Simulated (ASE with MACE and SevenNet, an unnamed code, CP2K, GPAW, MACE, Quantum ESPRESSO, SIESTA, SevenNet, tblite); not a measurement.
# Rock-salt LaS, size series (64 atoms) in machine-learned potentials

Wanted: machine-learned potentials inputs and outputs for rock-salt LaS, size series (64 atoms), checked against a plane-wave reference.

Main program and level: ASE with MACE and SevenNet; the method is named at each step.

### 1. Starting point

The cell holds 64 atoms: 32 La and 32 S. Cell: a = 11.708 Å, b = 11.708 Å, c = 11.708 Å, α = 90.0°, β = 90.0°, γ = 90.0°. It derives from LaS (rock-salt), repeated 2×2×2. Rock-salt LaS (a = 5.854 Å), 2 x 2 x 2 conventional cells; every coordinate displaced by a Gaussian of 0.03 Å. Then every atom was moved at random, 0.05 Å r.m.s. a Cartesian component.

The yardstick, on the same geometry:

```
method                 : Kohn-Sham DFT, PBE, PAW, plane waves (unnamed code); cutoff 420 eV, Γ point, fermi-dirac smearing of 0.05 eV; PAW set soft_2
r.m.s. force component : 0.4542 eV/Å
longest force          : 1.847 eV/Å
pressure               : 3.283 GPa
SCF cycles             : 10
time                   : 48 s on 4 threads of Arm Neoverse N1, shared host
CPU time               : 3 min
```

### 2. MACE MPA-0 medium potential

Method: machine-learned interatomic potential MACE MPA-0 medium, trained on PBE(+U) plane-wave data.

File run.py:

```python
import numpy as np
from ase.io import read
import mlip  # loads the published weights by name

atoms = read("structure.xyz")
atoms.calc = mlip.calc("mace-mpa-0-medium")
energy = atoms.get_potential_energy()
forces = atoms.get_forces()
print(f"energy {energy:.6f} eV")
print("forces (eV/A)")
for i, (a, f) in enumerate(zip(atoms, forces)):
    print(f"{i:4d} {a.symbol:2s} {f[0]:10.5f} {f[1]:10.5f} {f[2]:10.5f}")
stress = -atoms.get_stress(voigt=False) * 160.21766
print("stress (GPa, compression positive)")
for row in stress:
    print(" ".join(f"{x:10.4f}" for x in row))
```

File structure.xyz:

```xyz
64
Lattice="11.70800 0.00000 0.00000 0.00000 11.70800 0.00000 0.00000 0.00000 11.70800" Properties=species:S:1:pos:R:3 pbc="T T T"
La 0.02400 0.02330 0.02740
S 2.83181 0.05070 11.70777
La 0.03372 2.91541 2.89316
S 2.92911 2.81624 2.91424
La 2.95159 0.07001 2.92466
S 0.04145 11.65789 2.98402
La 2.98835 2.93040 0.10432
S 0.05034 3.03097 0.12844
La 0.01440 0.05034 5.83691
S 2.89515 11.66456 5.76783
La 11.67557 2.96798 8.75676
S 2.80910 2.90651 8.85066
La 2.95135 11.68423 8.83439
S 0.06100 0.02740 8.75290
La 2.91998 3.07241 5.74160
S 11.69196 3.02219 5.80998
La 11.68564 5.85985 11.63319
S 2.95639 5.86887 0.10514
La 0.10432 8.78884 3.09267
S 2.81472 8.76836 2.88895
La 2.93215 5.81771 2.90042
S 0.00796 5.82801 3.00193
La 2.99432 8.77117 0.03629
S 11.70027 8.82725 11.67159
La 11.58823 5.88023 5.89381
S 3.02043 5.92870 5.84335
La 11.62874 8.85183 8.82350
S 2.95334 8.80805 8.73674
La 2.90241 5.98337 8.83146
S 0.02072 5.68716 8.72258
La 2.92161 8.82526 5.88175
S 0.02587 8.77737 5.79253
La 5.83913 11.61387 11.70133
S 8.71473 0.04110 0.01967
La 5.81326 2.89773 2.87092
S 8.72375 2.95674 2.96856
La 8.82783 11.66421 2.86366
S 5.84897 0.03419 2.84785
La 8.85125 2.87092 11.70624
S 5.84744 2.98191 0.04952
La 5.88233 0.00831 5.88538
S 8.83732 11.68693 5.88608
La 5.87531 2.94292 8.74798
S 8.83298 2.90639 8.85511
La 8.81753 0.01171 8.74435
S 5.79066 0.07446 8.72867
La 8.84083 2.96704 5.82297
S 5.98045 2.96856 5.86278
La 5.90001 5.83363 0.02166
S 8.83907 5.95387 0.08547
La 5.88163 8.82830 2.96224
S 8.72761 8.71825 2.96341
La 8.79388 5.92788 2.80149
S 5.87144 5.81794 2.91342
La 8.70841 8.72164 0.03700
S 5.85330 8.75618 11.61761
[... 4 atom lines left out ...]
La 8.80746 5.79768 8.75466
S 5.93432 5.82485 8.76039
La 8.81425 8.84422 5.82180
S 5.76537 8.82561 5.85622
```

Command:

```bash
> OMP_NUM_THREADS=1 python run.py > output.txt
```

What it wrote:

```text
energy -426.344874 eV
forces (eV/A)
   0 La   -0.47957    0.12047   -0.05817
   1 S     0.61631   -0.31140    0.04252
   2 La   -0.22457   -0.07388    0.54372
   3 S    -0.02097    0.97384    0.17025
   4 La   -0.10469   -0.79476   -0.21019
   5 S    -0.11886    0.30840   -0.35865
   6 La   -0.36206    0.14742   -0.54822
   7 S    -0.06264   -0.52459   -0.99119
   8 La   -0.01672   -0.05668    0.16052
   9 S     0.35610    0.69050    0.61961
  10 La    0.12287   -0.78537    0.28553
  11 S     0.76462    0.34448   -0.38392
  12 La   -0.22542    0.16626   -0.40878
  13 S    -0.30200   -0.03255    0.24256
  14 La    0.16429   -0.77713    0.72029
  15 S     0.31650   -0.37657    0.18276
  16 La    0.35204    0.30709    0.39912
  17 S    -0.07970   -0.04624   -0.67461
  18 La   -1.22205   -0.18761   -1.50304
  19 S     1.17263    0.06505    0.33663
  20 La    0.02671   -0.06332    0.42701
  21 S    -0.01384    0.19061   -0.49897
  22 La   -0.39409    0.18376   -0.42046
  23 S     0.02425   -0.14581    0.51211
[...]
56 La    0.39632    0.30704   -0.64438
  57 S     0.47491   -0.22963    0.25769
  58 La    0.61378    0.05459   -0.44824
  59 S    -0.69565   -0.02241    0.45393
  60 La    0.03918    0.28543    0.23385
  61 S    -0.49095    0.27402    0.42158
  62 La   -0.32494   -0.26016    0.09300
  63 S     0.58786   -0.18795    0.05585
stress (GPa, compression positive)
    1.6399     0.0193    -0.0134
    0.0193     1.6511    -0.0441
   -0.0134    -0.0441     1.8246
```

Banners, paths, timers and routine set-up lines are dropped from the logs unmarked, and long logs keep their key lines alone; longer cuts are marked.

Numbers from this run, and their distance from the reference:

```yaml
r_m_s_force_component: 0.4568 eV/Å
r_m_s_difference_of_force_components: 81.11 meV/Å
longest_difference_of_force_vectors: 270.4 meV/Å
force_difference_over_r_m_s_force: 17.86 %
slope_of_forces_against_the_reference_s: 0.9898
correlation_of_force_components: 0.9842
pressure: 1.705 GPa
pressure_difference: -1.578 GPa
```

Length of the force difference by element (eV/Å):

```
element  atoms   mean  most
     La     32   0.16  0.27
      S     32  0.096  0.21
```

The surroundings of La29, picked at random, nearest first, numbered as they follow in the input and with coordinates relative to it.

```
atom      x      y      z  distance (Å)  bonds     Fx     Fy  Fz (eV/Å)
La29   0.00   0.00   0.00          0.00      6   0.28  -0.74      -0.07
 S28   0.05   2.82  -0.09          2.83      6  -0.43   0.12       0.43
 S30  -2.88  -0.30  -0.11          2.90      6  -0.06   1.46       0.36
 S18   0.05  -0.11   2.98          2.98      6  -0.08  -0.05      -0.67
 S26   0.12  -0.05  -2.99          2.99      6  -0.97  -0.06       0.18
 S62   3.03  -0.16  -0.07          3.04      6  -0.49   0.27       0.42
 S12  -0.09  -3.08   0.02          3.08      6   0.76   0.34      -0.38
La59   2.89   2.80  -0.02          4.03      6   0.61   0.05      -0.45
La23   0.09   2.79   2.91          4.03      6  -0.39   0.18      -0.42
```

Atoms are counted from 1 here, from 0 in the log.

Forces lie 18 % from the reference's.

### 3. SevenNet l3i5 potential

Method: machine-learned interatomic potential SevenNet l3i5, trained on PBE(+U) plane-wave data.

run.py: that of step 2 with these lines changed.

```diff
@@ -5,3 +5,3 @@
 atoms = read("structure.xyz")
-atoms.calc = mlip.calc("mace-mpa-0-medium")
+atoms.calc = mlip.calc("7net-l3i5")
 energy = atoms.get_potential_energy()
```

structure.xyz is that of step 2.

What it wrote:

```text
energy -425.795135 eV
forces (eV/A)
   0 La   -0.56064    0.19392   -0.05093
   1 S     0.67720   -0.36420    0.08849
   2 La   -0.30925   -0.10931    0.59148
   3 S    -0.00301    1.07133    0.16790
   4 La   -0.09407   -0.85696   -0.25108
   5 S    -0.13288    0.32216   -0.39523
   6 La   -0.29851    0.18421   -0.41815
   7 S    -0.05118   -0.59898   -1.01203
   8 La   -0.03354   -0.04210    0.15276
   9 S     0.36386    0.76926    0.63219
  10 La    0.04324   -0.86476    0.27987
  11 S     0.76464    0.41121   -0.42207
  12 La   -0.22062    0.09839   -0.44498
  13 S    -0.30824    0.05229    0.26688
  14 La    0.21445   -0.62618    0.64943
  15 S     0.34430   -0.41475    0.14670
  16 La    0.35922    0.38186    0.36322
  17 S    -0.11685   -0.08864   -0.73392
  18 La   -1.21558   -0.24547   -1.38321
  19 S     1.30572    0.11661    0.34555
  20 La    0.06174   -0.16222    0.45258
  21 S    -0.01033    0.23358   -0.51719
  22 La   -0.38162    0.20855   -0.46445
  23 S     0.03394   -0.18968    0.63301
[...]
56 La    0.36531    0.24898   -0.59197
  57 S     0.42071   -0.24526    0.22968
  58 La    0.59737    0.07914   -0.56367
  59 S    -0.78445   -0.01582    0.48094
  60 La    0.12535    0.20491    0.17378
  61 S    -0.52381    0.31266    0.49548
  62 La   -0.30287   -0.24006    0.05945
  63 S     0.62772   -0.21839    0.11068
stress (GPa, compression positive)
    1.7819     0.0119    -0.0298
    0.0119     1.7958    -0.0285
   -0.0298    -0.0285     1.9756
```

Numbers from this run, and their distance from the reference:

```
r.m.s. force component                  : 0.4795 eV/Å
r.m.s. difference of force components   : 77.63 meV/Å
longest difference of force vectors     : 258.2 meV/Å
force difference over r.m.s. force      : 17.09 %
slope of forces against the reference's : 1.043
correlation of force components         : 0.9876
pressure                                : 1.851 GPa
pressure difference                     : -1.432 GPa
```

Against the first run (18 %), the force difference from the reference is 17 %.

### 4. MACE MP-0b2 small potential

Method: machine-learned interatomic potential MACE MP-0b2 small, trained on PBE(+U) plane-wave data.

run.py: that of step 3 with these lines changed.

```diff
@@ -5,3 +5,3 @@
 atoms = read("structure.xyz")
-atoms.calc = mlip.calc("7net-l3i5")
+atoms.calc = mlip.calc("mace-mp-0b2-small")
 energy = atoms.get_potential_energy()
```

structure.xyz is that of step 3.

What it wrote:

```text
energy -422.921593 eV
forces (eV/A)
   0 La   -0.66527    0.24054   -0.09285
   1 S     0.75231   -0.34988    0.12314
   2 La   -0.33607   -0.19304    0.60744
   3 S     0.00687    1.06467    0.16451
   4 La   -0.08605   -1.04623   -0.26446
   5 S    -0.14573    0.33691   -0.40595
   6 La   -0.29189    0.19958   -0.56463
   7 S    -0.00137   -0.62798   -1.01509
   8 La    0.01409    0.02185    0.22384
   9 S     0.35917    0.73222    0.66282
  10 La    0.06760   -0.95051    0.22962
  11 S     0.79306    0.36194   -0.34521
  12 La   -0.21170    0.16037   -0.42499
  13 S    -0.26444    0.14522    0.22503
  14 La    0.16816   -0.63597    0.71849
  15 S     0.29241   -0.42723    0.14032
  16 La    0.44087    0.48000    0.27828
  17 S    -0.12216   -0.10747   -0.77310
  18 La   -1.20373   -0.25294   -1.46026
  19 S     1.33313    0.15567    0.39850
  20 La    0.01946   -0.08773    0.48783
  21 S    -0.00704    0.21058   -0.47124
  22 La   -0.42550    0.21402   -0.42639
  23 S     0.02200   -0.23585    0.64605
[...]
56 La    0.36201    0.35190   -0.62148
  57 S     0.39934   -0.19540    0.14094
  58 La    0.65069    0.06540   -0.57505
  59 S    -0.85884   -0.06310    0.44624
  60 La    0.12401    0.27128    0.20375
  61 S    -0.52174    0.27798    0.56109
  62 La   -0.34664   -0.25193    0.07704
  63 S     0.61379   -0.24326    0.13778
stress (GPa, compression positive)
    1.6676     0.0214    -0.0247
    0.0214     1.6887    -0.0601
   -0.0247    -0.0601     1.8644
```

Against the reference:

```yaml
r_m_s_force_component: 0.4948 eV/Å
r_m_s_difference_of_force_components: 101.7 meV/Å
longest_difference_of_force_vectors: 287 meV/Å
force_difference_over_r_m_s_force: 22.39 %
slope_of_forces_against_the_reference_s: 1.069
correlation_of_force_components: 0.9807
pressure: 1.74 GPa
pressure_difference: -1.543 GPa
```

Against the first run (18 %), the force difference from the reference is 22 %.

### 5. The ladder

Differences are against the plane-wave reference, forces as r.m.s. over components; share is that over the reference's r.m.s. force, slope the least-squares factor from reference forces to these. Total energies of different programs have different zeros and aren't compared.

```
                        run  Δ force, r.m.s. (meV/Å)  share (%)  slope  Δ pressure (GPa)  cores  CPU time  memory (GiB)
                  reference                        -          -      -                 -      4     3 min           2.0
MACE MPA-0 medium potential                     81.1       17.9  0.990             -1.58      -         -             -
    SevenNet l3i5 potential                     77.6       17.1  1.043             -1.43      -         -             -
MACE MP-0b2 small potential                      102       22.4  1.069             -1.54      -         -             -
```

CPU time is summed over cores on a shared host, where runs went side by side, so it is rough. Memory under MPI is the largest rank's times the ranks.

A second geometry, displaced anew (every atom was moved at random, 0.06 Å r.m.s. a Cartesian component), gives an energy difference that all programs can be tested on. The reference puts it at 4.485 meV/atom.

```
                        run  energy less the first geometry's (meV/atom)  error (meV/atom)  force share at the second geometry (%)
MACE MPA-0 medium potential                                        5.536              1.05                                    19.9
    SevenNet l3i5 potential                                        3.893            -0.591                                    20.0
MACE MP-0b2 small potential                                        3.544            -0.941                                    27.1
```

### 6. What came out

* nearest in forces: SevenNet l3i5 potential, 17 %

In words: Machine-learned potentials differ by 17 % (SevenNet l3i5 potential) to 22 % (MACE MP-0b2 small potential); they were trained on other programs' data. The energy difference between the two geometries, 4.48 meV/atom in the reference, is met best by SevenNet l3i5 potential (-0.591) and worst by MACE MPA-0 medium potential (+1.05). Machine-learned potentials mimic data converged in k, so the reference's own k-point error enters their differences. The reference's pressure of 3.3 GPa belongs to a cell and atoms that aren't relaxed at this level. The electronic-structure runs sample only Γ, in a cell whose shortest periodic width is 12 Å, which is coarse for a cell with partly filled levels. Spin–orbit coupling is left out, which matters for the levels of the heavy elements.

[Also dropped from logs without a mark: logging warnings of Python, and SIESTA's first energy breakdown and zero terms.]

[Logs are printed without paths, hosts, clocks, repeated set-up lines and the standing remarks that a program may print on its own settings, such as how far it seeks lower states.]

[Hosts, paths, dates, database ids (printed as entryN), source tags and the programs' standing remarks are cut or masked in the printed files.]

[This study's Quantum ESPRESSO runs used version 7.5.]
